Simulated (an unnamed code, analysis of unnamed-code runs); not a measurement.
**A defect in a sheet: V_Cl-H in monolayer RhCl3**

We look for the structure, spin, formation energy and gap states of neutral V_Cl-H in monolayer RhCl3. Model: a cell of 32 host atoms with 1 Cl taken out and 1 H put in.

Method: plane-wave PAW DFT, PBE, LDA and PBEsol; supercells relaxed in a periodic cell with vacuum, the primitive cell and the final single points with the Coulomb interaction cut along the normal, in the unnamed code.

## (1) Starting point

The cell holds 32 atoms: 8 Rh, 23 Cl and 1 H. Cell: a = 12.149 Å, b = 12.149 Å, c = 32.000 Å, α = 90.0°, β = 90.0°, γ = 120.0°. It derives from RhCl3 (RhCl3 monolayer (from C2/m)), repeated 2×2×1. Vacuum lies along c. Nearest the centre at fractional (0.500, 0.500, 0.539): H32 at 0.62 Å, Rh9 at 2.34 Å, Rh18 at 2.34 Å, Cl6 at 3.14 Å, Cl15 at 3.33 Å, Cl23 at 3.33 Å, Cl19 at 3.40 Å, Cl13 at 3.40 Å.

Structure file:

```xyz
32
Lattice="12.1487 -0.0035 0.0000 -6.0723 10.5222 0.0000 0.0000 0.0000 32.0000" Properties=species:S:1:pos:R:3
Rh    4.0909    0.0707   16.0000
Rh   -1.9825    3.5792   16.0000
Cl   -3.0576    5.2239   17.3086
Cl   -0.0209    3.6881   17.3094
Cl    3.2053    1.8244   17.3094
Cl    2.1299    3.6871   14.6914
Cl    4.9774    1.8238   14.6906
Cl   -0.9068    5.2229   14.6906
Rh    1.0548    5.3318   16.0000
Rh   -5.0187    8.8403   16.0000
Cl   -6.0938   10.4851   17.3086
Cl   -3.0571    8.9492   17.3094
Cl    0.1692    7.0855   17.3094
Cl   -0.9063    8.9482   14.6914
Cl    1.9413    7.0849   14.6906
Cl   -3.9430   10.4840   14.6906
Rh   10.1653    0.0690   16.0000
Rh    4.0919    3.5774   16.0000
Cl    6.0534    3.6864   17.3094
Cl    9.2797    1.8226   17.3094
Cl    8.2042    3.6853   14.6914
Cl   11.0518    1.8220   14.6906
Cl    5.1675    5.2212   14.6906
Rh    7.1291    5.3301   16.0000
Rh    1.0557    8.8385   16.0000
Cl   -0.0195   10.4833   17.3086
Cl    3.0172    8.9475   17.3094
Cl    6.2435    7.0837   17.3094
Cl    5.1681    8.9464   14.6914
Cl    8.0156    7.0831   14.6906
Cl    2.1314   10.4823   14.6906
H     2.5127    5.2790   16.9172
```

The cell's shortest repeat is 12.1 Å.

## (2) The perfect sheet

One layer is cut from the bulk crystal and relaxed, atoms and in-plane cell, with the Coulomb interaction cut along the normal so that the layer doesn't feel its images.

File cell/input.yaml:

```yaml
crystal:
  lattice:
    - [5.947531, 0.0, 0.0]
    - [-2.971296, 5.152138, 0.0]
    - [0.0, 0.0, 26.49423]
  atoms:
    - { symbol: Rh, position: [0.6799902, 0.0139902, 0.5] }
    - { symbol: Rh, position: [0.0139902, 0.6799902, 0.5] }
    - { symbol: Cl, position: [0.0, 1.0, 0.5470712] }
    - { symbol: Cl, position: [0.349, 0.699, 0.5470712] }
    - { symbol: Cl, position: [0.699, 0.349, 0.5470712] }
    - { symbol: Cl, position: [0.6939803, 0.6939803, 0.4529288] }
    - { symbol: Cl, position: [0.9949803, 0.3449803, 0.4529288] }
    - { symbol: Cl, position: [0.3449803, 0.9949803, 0.4529288] }
  periodic: [true, true, false]
basis:
  ecutwfc: 420
  xc_grid: 2
hamiltonian:
  xc: pbe
kpoints:
  mp_grid: { grid: [7, 7, 1] }
scf:
  occupations: { method: fermi_dirac, width: 0.02 }
  max_iter: 80
relax:
  f_tol: 0.005
  max_steps: 60
  cell: {}
output:
  forces: true
checkpoint:
  write: "../cell.run"
  compress: false
  write_wavefunctions: false
  write_every: 100000
```

On the command line:

```console
$ dft run input.yaml --threads 4 --pin off --max-ram 10362MiB --backend cpu --events-out ev --progress --plain --runs-dir out
```

Numbers of over 12 decimals in the logs are rounded to 6 here.

The log of the run:

```text
[... repeated set-up lines and file paths are left out, and long positions are rounded to six places ...]
Warning: crystal.periodic: the lattice vector that does not repeat stood 0.000° off the slab's normal, 26.494 Å along it as the deck builds it. [...]
crystal.periodic: the lattice vector that does not repeat stood 0.000° off the slab's normal, 26.494 Å along it as the deck builds it. [...]
Engine: dft, x86_64-unknown-linux-gnu
Pseudopotentials: kind: paw
Pseudopotential: Rh, paw, valence charge 17, recommended cutoff 420 eV (normal), Rh.paw
Pseudopotential: Cl, paw, valence charge 7, recommended cutoff 420 eV (normal), Cl.paw
Functional definition: PBE
  parameter kappa = 0.804
  parameter beta = 0.066725
  exchange = pbe_x(kappa = kappa, mu = beta*pi^2/3)
  correlation = pbe_c(beta = beta)
Crystal: 8 atoms, lattice volume = 882.150 Å³
Basis set: ecut = 420 eV, 17177 PW (Γ), exchange–correlation on 80×80×400 points (8 copies of the dense FFT grid, shifted against one another)
Bands: 46, of which v1, the nominal top of the filled ones, is band 38 counted from 1 (37 counted from 0)
Symmetry: 4 space group operations
Space group: C2/m (ITA 12), of the structure as read, at distance tolerance 9.6e-5 Å
k-points: 16 of 49
Non-local potential: Rh, projectors of the file, l = 0: 3, l = 1: 2, l = 2: 2, l = 3: 1
Non-local potential: Cl, projectors of the file, l = 0: 2, l = 1: 2, l = 2: 2
PAW form: soft (Blöchl's): semilocal exchange-correlation on the pseudo side does not see the compensation charge
PAW one-centre angular grid: Rh, 590 points (default); XC on 64 Gauss nodes
PAW one-centre angular grid: Cl, 110 points (default); XC on 64 Gauss nodes
Initial density: superposition of atomic densities (neutral atoms: chi_scale 0, normalization atom), corrected by the library's trained network
Initial wavefunctions: pseudopotential atomic-orbital guess
Functional: x = pbe(κ = 0.804, μ = 0.219515), c = pbe(β = 0.066725)
SCF iter   1: F=—  HF=-19287.637672 eV  |F-HF|=—  |Δ(HF+E_count)|=         —  Δρ=1.24e-3  dr2=2.31e-2  ethr=1.77e-3  ⟨swp⟩=21.6  Hψ=5456  notcnv=0
preconditioner: auto → Resta (q_TF=auto, 1.813 Å⁻¹)  ε∞=2.0  [insulator: Δε(μ)=1.853 eV  Ē_g=9.880 eV  σ=0.020 eV  W_gap=1.00  n_scr=94 (ndim 8)  ℏωp=9.7 eV  f_vac=0.786  D(μ)=0.00/eV (n_scr^D=0)  ε∞_Penn≈2.0  vacuum switching on, ρ_ref=7.1e-3 e/Å³]
SCF iter   2: F=—  HF=-19287.638136 eV  |F-HF|=—  |Δ(HF+E_count)|=   4.64e-4  Δρ=1.25e-3  dr2=1.68e-2  ethr=3.03e-5  ⟨swp⟩=4.8  Hψ=1988  notcnv=0  defer=64
SCF iter   3: F=—  HF=-19287.635869 eV  |F-HF|=—  |Δ(HF+E_count)|=   2.27e-3  Δρ=3.84e-4  dr2=1.63e-3  ethr=2.22e-5  ⟨swp⟩=2.5  Hψ=1216  notcnv=0  defer=64
[...]
relax step   5: F+E_penalty+E_count = -19287.90168754 eV  Δ(F+E_penalty+E_count) = -1.352e-3 eV  max|allowed force component| = 3.467e-3 eV/Å  Δτ_max = 0.0000 Å  P = +0.004 N/m  Ω = 919.862 Å³  fix = [c, alpha, beta]  reactions: c +0.000 N/m; alpha +0.000, beta +0.000 N/m/rad  stress off target by 6.48e-3 N/m on what of the cell is left free  SCF on the basis re-selected at this cell (its energy is not comparable with the rows above)  (7 SCF iters)
basis re-selected at this cell: Δ(F+E_penalty+E_count) = -1.352e-3 eV, ΔP = +0.001 N/m vs the last step (what re-selecting the basis moved, of the pressure what is left beyond the Pulay correction that the steps carried, after the strain that the cell walked [...]
SCF converged after 7 iterations
Free energy (F): -19287.901688 eV
Harris-Foulkes:  -19287.901688 eV  (|F-HF|=2.62e-9)
Internal energy: -19287.901688 eV  (E = F + TS)
E sigma→0 (E₀):  -19287.901688 eV
Fermi energy:    -5.757811 eV
--- Per-component energies (eV) ---
  E_band       = -1672.987770
  E_kinetic    = 2107.429893
  E_local      = -104442.848561  (includes V_loc(G=0)·N_el)
  E_nonlocal   = 881.837628
  E_hartree    = 50793.506132
  E_xc         = -1081.397658
  E_vxc        = -1282.434435  (∫ρ·V_xc dr)
  E_paw        = -11129.872851  (= ΣΔE_a)
  E_vpaw       = -523.987038  (= ΣTr[D̂ρ^β])
  E_aug_tail   = 0.002277  (compensation charges beyond the density's cutoff)
  E_ewald      = 43583.441452
  E_smearing   = -0.000000  (= −TS)
  E_closure    = -0.000000  (closes the sum)
  Σ components = -19287.901688   (vs F -19287.901688, Δ=0.00e0)
--- Forces (eV/Å), atoms counted from 1 ---
  atom   1  Rh     0.00179866    -0.00103903     0.00000000
  atom   2  Rh    -0.00179866     0.00103903     0.00000000
  atom   3  Cl     0.00091027     0.00157576     0.00346732
  atom   4  Cl     0.00038588    -0.00151525     0.00035627
  atom   5  Cl    -0.00150539    -0.00042272     0.00035627
  atom   6  Cl    -0.00091027    -0.00157576    -0.00346732
  atom   7  Cl     0.00150539     0.00042272    -0.00035627
  atom   8  Cl    -0.00038588     0.00151525    -0.00035627
  max |Σ_I F_I| component: 0.00e0 eV/Å
--- 2D stress c σ (N/m, compression-positive) ---
        0.002753       0.002152       0.000000
        0.002152       0.005235       0.000000
        0.000000       0.000000       0.000000
  P = ½ c Tr σ = 0.0040 N/m
--- Relaxed structure (4 steps of the walk, 4 accepted, 1 SCFs on fresh bases) ---
  F+E_penalty+E_count = -19287.90168754 eV   max|allowed force component| = 3.467e-3 eV/Å   (the final SCF, on the basis selected at the relaxed cell)
  cell:  # Å, volume = 919.8623 Å³
    - [6.074338, -0.00174975, 0]
    - [-3.036163, 5.261112, 0]
    - [0, 0, 28.788461]
  atoms:
    - { symbol: Rh, position: [0.680309, 0.013671, 0.460154] }
    - { symbol: Rh, position: [0.013671, 0.680309, 0.460154] }
    - { symbol: Cl, position: [-0.007067, 0.992933, 0.505609] }
    - { symbol: Cl, position: [0.347001, 0.701128, 0.505639] }
    - { symbol: Cl, position: [0.701128, 0.347001, 0.505639] }
    - { symbol: Cl, position: [0.701047, 0.701047, 0.414698] }
    - { symbol: Cl, position: [0.992853, 0.346979, 0.414669] }
    - { symbol: Cl, position: [0.346979, 0.992853, 0.414669] }
```

Run time: 32 s. Hardware: 4 threads of Intel Xeon 6975P-C (Granite Rapids), shared host; peak memory 1.8 GiB; 2 min of CPU time.

The in-plane vectors went from 5.948 and 5.948 Å, as in the bulk, to 6.074 and 6.074 Å; the layer is 2.62 Å thick between its outer atoms.

## (3) Does the sheet stay flat and symmetric?

The defect-free supercell is relaxed from atoms displaced by 0.08 Å at random. A buckling or a charge-density wave of the sheet itself would otherwise be counted to the defect.

File pristine.relax/input.yaml:

```yaml
crystal:
  lattice:
    - [12.1486765437, -0.0034994975, 0.0]
    - [-6.0723254596, 10.5222249321, 0.0]
    - [0.0, 0.0, 15.0]
  atoms:
    - { symbol: Rh, position: [0.3401546681, 0.0068354944, 0.5] }
    - { symbol: Rh, position: [0.0068354944, 0.3401546681, 0.5] }
    - { symbol: Cl, position: [-0.0035335036, 0.4964664964, 0.5872400844] }
    - { symbol: Cl, position: [0.1735006815, 0.3505638725, 0.5872961925] }
[... 22 atom lines left out ...]
    - { symbol: Cl, position: [0.4964664964, 0.9964664964, 0.5872400844] }
    - { symbol: Cl, position: [0.6735006815, 0.8505638725, 0.5872961925] }
    - { symbol: Cl, position: [0.8505638725, 0.6735006815, 0.5872961925] }
    - { symbol: Cl, position: [0.8505236661, 0.8505236661, 0.4127599156] }
    - { symbol: Cl, position: [0.99642629, 0.673489481, 0.4127038075] }
    - { symbol: Cl, position: [0.673489481, 0.99642629, 0.4127038075] }
basis:
  ecutwfc: 420
  xc_grid: 2
hamiltonian:
  xc: pbe
kpoints:
  mp_grid: { grid: [1, 1, 1] }
scf:
  occupations: { method: fermi_dirac, width: 0.01 }
  max_iter: 80
output:
  forces: true
relax:
  f_tol: 0.015
  max_steps: 100
  random_displacement: { amplitude: 0.08, seed: 6780 }
```

The log of the run:

```text
[...]
Crystal: 32 atoms, lattice volume = 1917.148 Å³
Basis set: ecut = 420 eV, 37557 PW (Γ), exchange–correlation on 180×180×216 points (8 copies of the dense FFT grid, shifted against one another)
Bands: 184, of which v1, the nominal top of the filled ones, is band 152 counted from 1 (151 counted from 0)
Symmetry: 1 space group operations
k-points: 1
[...]
SCF iter   1: F=—  HF=-77150.664011 eV  |F-HF|=—  |Δ(HF+E_count)|=         —  Δρ=2.09e-3  dr2=1.03e-1  ethr=1.77e-3  ⟨swp⟩=7.0  Hψ=764  notcnv=0
[...]
SCF iter   8: F=-77150.684930 eV  HF=-77150.684929 eV  |F-HF|=9.46e-7  |Δ(HF+E_count)|=   1.25e-6  Δρ=1.41e-5  dr2=4.56e-6  ethr=1.85e-9  ⟨swp⟩=3.0  Hψ=691  notcnv=0
SCF 1 converged in 8 iterations: F = -77150.684930 eV  dr2 = 4.56e-6
[...]
- { symbol: Cl, position: [-0.002927, 0.495970, 0.586994] }
    - { symbol: Cl, position: [0.173632, 0.348957, 0.586891] }
    - { symbol: Cl, position: [0.350000, 0.172749, 0.587116] }
    - { symbol: Cl, position: [0.350914, 0.349722, 0.412220] }
    - { symbol: Cl, position: [0.495736, 0.172009, 0.412588] }
    - { symbol: Cl, position: [0.173751, 0.495357, 0.412367] }
    - { symbol: Rh, position: [0.340343, 0.505746, 0.499670] }
    - { symbol: Rh, position: [0.005953, 0.839092, 0.500119] }
    - { symbol: Cl, position: [-0.004654, 0.995176, 0.587307] }
    - { symbol: Cl, position: [0.172429, 0.849739, 0.587736] }
[...]
- { symbol: Rh, position: [0.839392, 0.005830, 0.499825] }
    - { symbol: Rh, position: [0.506849, 0.339148, 0.499822] }
[...]
- { symbol: Rh, position: [0.840183, 0.505842, 0.499984] }
    - { symbol: Rh, position: [0.505891, 0.839072, 0.499856] }
[...]
- { symbol: Cl, position: [0.849675, 0.672149, 0.587304] }
    - { symbol: Cl, position: [0.849379, 0.849016, 0.412752] }
    - { symbol: Cl, position: [0.996411, 0.672737, 0.412781] }
    - { symbol: Cl, position: [0.672635, 0.995976, 0.412778] }
[key lines of the parts left out:]
SCF converged after 5 iterations
Free energy (F): -77151.608687 eV
Fermi energy:    -1.372977 eV
```

Elapsed: 13 s, on 4 threads; peak memory 1.7 GiB.

At the zone centre alone the symmetric supercell lies within 1 meV an atom of the primitive cell's dense mesh.

It returns to the energy of the symmetric cell, so the symmetric sheet is kept as the host.

## (4) Band edges against the vacuum level

With the interaction cut along the normal, the potential far from the sheet is the zero of energy, so band edges and defect states of different cells share one scale, as long as a cell has no dipole along the normal.

File host/input.yaml:

```yaml
crystal:
  lattice:
    - [6.0743382718, -0.0017497488, 0.0]
    - [-3.0361627298, 5.261112466, 0.0]
    - [0.0, 0.0, 32.0]
  atoms:
    - { symbol: Rh, position: [0.6803093361, 0.0136709889, 0.5] }
    - { symbol: Rh, position: [0.0136709889, 0.6803093361, 0.5] }
    - { symbol: Cl, position: [-0.0070670071, 0.9929329929, 0.5408937896] }
    - { symbol: Cl, position: [0.3470013631, 0.701127745, 0.5409200902] }
    - { symbol: Cl, position: [0.701127745, 0.3470013631, 0.5409200902] }
    - { symbol: Cl, position: [0.7010473321, 0.7010473321, 0.4591062104] }
    - { symbol: Cl, position: [0.99285258, 0.3469789619, 0.4590799098] }
    - { symbol: Cl, position: [0.3469789619, 0.99285258, 0.4590799098] }
  periodic: [true, true, false]
basis:
  ecutwfc: 420
  xc_grid: 2
hamiltonian:
  xc: pbe
kpoints:
  mp_grid: { grid: [2, 2, 1] }
  band_path: { path: [VBM, CBM], npoints: 1 }
scf:
  occupations: { method: fixed }
  max_iter: 80
output:
  forces: true
  eigenvalues: true
  write_potential: true
  volumetric_format: npy
```

The log of the run:

```text
[...]
Crystal: 8 atoms, lattice volume = 1022.479 Å³
Basis set: ecut = 420 eV, 19961 PW (Γ), exchange–correlation on 90×90×432 points (8 copies of the dense FFT grid, shifted against one another)
Bands: 46, of which v1, the nominal top of the filled ones, is band 38 counted from 1 (37 counted from 0)
Symmetry: 4 space group operations
[...]
k-points: 3 of 4
[...]
SCF iter   1: F=—  HF=-19287.904994 eV  |F-HF|=—  |Δ(HF+E_count)|=         —  Δρ=1.29e-3  dr2=2.68e-2  ethr=1.77e-3  ⟨swp⟩=6.3  Hψ=666  notcnv=0  defer=16
[...]
SCF iter   8: F=-19287.902204 eV  HF=-19287.902204 eV  |F-HF|=1.22e-8  |Δ(HF+E_count)|=   1.62e-7  Δρ=4.98e-7  dr2=1.57e-9  ethr=4.24e-11  ⟨swp⟩=24.0  Hψ=1217  notcnv=0
the search or the solves at the SCF's close seem to have found levels that the self-consistency loop had missed (the run counts 1). By its estimate they hold under 1e-12 electrons; where the run keeps them, the occupations were computed again with them
SCF 1 converged in 8 iterations: F = -19287.902204 eV  dr2 = 1.57e-9
[...]
NSCF: frozen V_eff on 13 k-points
[...]
SCF converged after 8 iterations
an eigenvalue changed by more than its tolerance at an iteration that met the thresholds in force, so the SCF went on 1 time: the last check found none over its tolerance
Free energy (F): -19287.902204 eV
[...]
Internal energy: -19287.902204 eV  (E = F + TS)
E sigma→0 (E₀):  -19287.902204 eV
Fermi energy:    -6.566896 eV
[...]
--- Forces (eV/Å), atoms counted from 1 ---
  atom   1  Rh     0.00180201    -0.00104097    -0.00000000
  atom   2  Rh    -0.00180201     0.00104097     0.00000000
  atom   3  Cl     0.00408489     0.00707132     0.00757444
  atom   4  Cl     0.00354831    -0.00700781     0.00445690
  atom   5  Cl    -0.00784330    -0.00042721     0.00445690
  atom   6  Cl    -0.00408489    -0.00707132    -0.00757444
  atom   7  Cl     0.00784330     0.00042721    -0.00445690
  atom   8  Cl    -0.00354831     0.00700781    -0.00445690
  max |Σ_I F_I| component: 1.73e-18 eV/Å
--- Band table (eV) ---
[...]
[... further k-points left out ...]
  ° read free of the cell's end (the report's vacuum.weakly_bound_levels)
```

Wall time 14 s (4 threads); peak memory 1.4 GiB.

Reading the cycles: dr2 is the Hartree energy of the density residual (eV), the measure of convergence; HF is the Harris–Foulkes estimate of the energy, which meets the free energy F at convergence.

The band edges were searched for over the zone, on the density of this mesh. The valence top lies 6.57 eV and the conduction bottom 4.92 eV below the vacuum level: a gap of 1.65 eV.

(Continued in part 2 of 3.)

[Logs are printed without paths, hosts, clocks, repeated set-up lines and the standing remarks that a program may print on its own settings, such as how far it seeks lower states.]

[Hosts, paths, dates, database ids (printed as entryN), source tags and the programs' standing remarks are cut or masked in the printed files.]

[Maps of the electrostatic potential energy from the unnamed code leave out the sawtooth potential of an applied field or a dipole correction, so their vacuum need not be flat.]
